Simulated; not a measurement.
Below: the magnon branches of GdZn, space group Pm-3m.

Computed with an electronic-structure code: PBEsol with U = 8.4 eV on Gd f; plane-wave spin-polarised DFT, collinear, default PAW files, exchange couplings from one run's states. Run with cutoff 420 eV, 12×12×12 k-mesh, Fermi-Dirac occupations, smearing width 0.1 eV, search for lower states off, 14×14×14 mesh for the sums, bands up to c45, PAW set soft 2, starting moments 7.3 0 μB. The run is spin-polarised, with a total moment of 7.68 μB a cell. The program's warnings: filled band counts differ across k points. Functional: PBEsol with U = 8.4 eV on Gd f. The state is ferromagnetic and need not be the lowest. Couplings at constrained moments. Couplings of f moments are uncertain: rigid ones can be several times the constrained ones, and both can miss. The cell is a computed entry of a database, at its computed volume; whether it is the phase that this substance takes at low temperature was not checked, so the results belong to this structure alone. Left out of this account: 1 Monte Carlo run that failed a check (kept pairs that miss the full mean field or do not join the spins in all directions, a cold end out of equilibrium, or a doubtful anisotropy). The program's own search for lower states was off in the run that this rests on.

Adiabatic magnons with no anisotropy gap and no damping. Magnon branches along the path, in meV:

```tsv
point	branch 1
Γ	0.0
0.45 of the way	7.4
X	9.1
0.45 of the way	13.5
M	16.3
0.45 of the way	12.4
Γ	0.0
0.45 of the way	12.4
R	25.5
0.45 of the way	18.2
X	9.1
0.55 of the way	18.2
R	25.5
```

The magnon branches as a text plot (rows in meV):

```
   25.0 |                                  ****                **
   23.9 |                                 *
   22.9 |                                      *              *
   21.8 |
   20.7 |                                *      *            *
   19.7 |
   18.6 |                                        *          *
   17.5 |                               *
   16.5 |             *                           *        *
   15.4 |            * **
   14.4 |           *    *             *           *      *
   13.3 |          *      *
   12.2 |         *        *          *             *    *
   11.2 |                   *        *               *  *
   10.1 |        *                                    *
    9.0 |    ****            *      *                  *
    8.0 |
    6.9 |   *                 *
    5.8 |  *                       *
    4.8 |
    3.7 |                      *
    2.7 | *
    1.6 |                       * *
    0.5 |*                       *
         Γ      X      M        Γ            R         X        R
```

Q: Read off the main features.

Without anisotropy a common turn of all spins costs nothing, so the lowest branch starts at zero at Γ. It rises as q², as in a ferromagnet. The highest branch reaches 25.5 meV on this path, at R. No branch goes negative on this path.

Measured cost: 6 min on 4 threads of Arm Neoverse V1, shared host (SCF, exchange couplings and bands, from a saved state, PBEsol+U, spin-polarised, GdZn, 2 atoms, k-mesh 12×12×12, cutoff 420 eV). The earlier runs whose files it reads are not counted.

[Logs and program files are shortened in this print: banners, set-up blocks, solver, clock and traceback lines can be left out without a mark of their own.]

[Logs are printed without paths, hosts, clocks, repeated set-up lines and the standing remarks that a program may print on its own settings, such as how far it seeks lower states.]

[Hosts, paths, dates, database ids (printed as entryN), source tags and the programs' standing remarks are cut or masked in the printed files.]

[Where a cell is said to come from a database of computed structures, the database is the Materials Project.]
